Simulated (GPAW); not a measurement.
Cs2AgBiBr6 (Fm-3m), treated twice.

Symmetry: Fm-3m, No. 225, cubic system. Conventional cell: a = 11.232 Å, b = 11.232 Å, c = 11.232 Å, α = 90.00°, β = 90.00°, γ = 90.00°. Nearest to Cs lie 12 Br at 3.97 Å. Nearest to Ag lie 6 Br at 2.80 Å. Nearest to Bi lie 6 Br at 2.81 Å. Br has 1 Ag at 2.80 Å and 1 Bi at 2.81 Å and 4 Cs at 3.97 Å nearest. Farther neighbours and most contacts between anions are not listed.

```cif
data_structure
_symmetry_space_group_name_H-M 'P 1'
_symmetry_Int_Tables_number 1
_cell_length_a 7.9424
_cell_length_b 7.9424
_cell_length_c 7.9424
_cell_angle_alpha 60.000
_cell_angle_beta 60.000
_cell_angle_gamma 60.000
_cell_volume 354.27
loop_
_atom_site_label
_atom_site_type_symbol
_atom_site_fract_x
_atom_site_fract_y
_atom_site_fract_z
_atom_site_occupancy
Cs1 Cs 0.25000 0.25000 0.25000 1
Cs2 Cs 0.75000 0.75000 0.75000 1
Ag3 Ag 0.50000 0.50000 0.50000 1
Bi4 Bi 0.00000 0.00000 0.00000 1
Br5 Br 0.25055 0.74945 0.25055 1
Br6 Br 0.25055 0.74945 0.74945 1
Br7 Br 0.74945 0.25055 0.74945 1
Br8 Br 0.74945 0.25055 0.25055 1
Br9 Br 0.25055 0.25055 0.74945 1
Br10 Br 0.74945 0.74945 0.25055 1
```

The cell and positions come from the Crystallography Open Database and are kept as given unless a step says otherwise. Spin-orbit coupling is left out unless a run names it.

The first (GPAW, G0W0 on LDA, PAW, 2×2×2 mesh, 554 bands, screening to 78 eV, Godby-Needs plasmon pole) moved the gap on the mesh from 1.08 eV to 2.08 eV.

**Question.** What gap does the second give (GPAW, one-shot Hartree-Fock on LDA, PAW, 2×2×2 mesh, static)?

7.80 eV, that is +5.72 eV from the first. Without screening, exchange opens the gap far too much.

The 2×2×2 mesh is coarse for this cell, which bears on the long-range parts of exchange and screening.

Measured cost of this study's runs, whether or not they are used above (GPAW, Cs2AgBiBr6, 10 atoms, cutoff 450 eV), on shared hosts:

| run | level | k-mesh | bands | screening cutoff | frequencies | hardware | wall time |
| --- | --- | --- | --- | --- | --- | --- | --- |
| SCF | LDA | 4×4×4 | – | – | – | 8 MPI ranks of Arm Neoverse V1 | 38 s |
| states at fixed density | LDA | 2×2×2 | 1202 | – | – | 3 MPI ranks of Arm Neoverse V1 | 8.2 min |
| G0W0 | LDA | 2×2×2 | 554 | 78 eV | plasmon pole | 8 MPI ranks of Arm Neoverse V1 | 3.8 min |
| hybrid levels | Hartree-Fock on LDA | 2×2×2 | – | – | – | 8 MPI ranks of Arm Neoverse V1 | 5.4 s |

Each time is that of one step. Some steps read the files of earlier runs, which need not all be listed here.

[Paths, hosts, dates, memory and timing lines, banners, echoed tables and standing remarks are left out of the program output.]

[Logs are printed without paths, hosts, clocks, repeated set-up lines and the standing remarks that a program may print on its own settings, such as how far it seeks lower states.]

[Runs of the session that timed out or met a known fault of the program may be left out.]

[Hosts, paths, dates, database ids (printed as entryN), source tags and the programs' standing remarks are cut or masked in the printed files.]
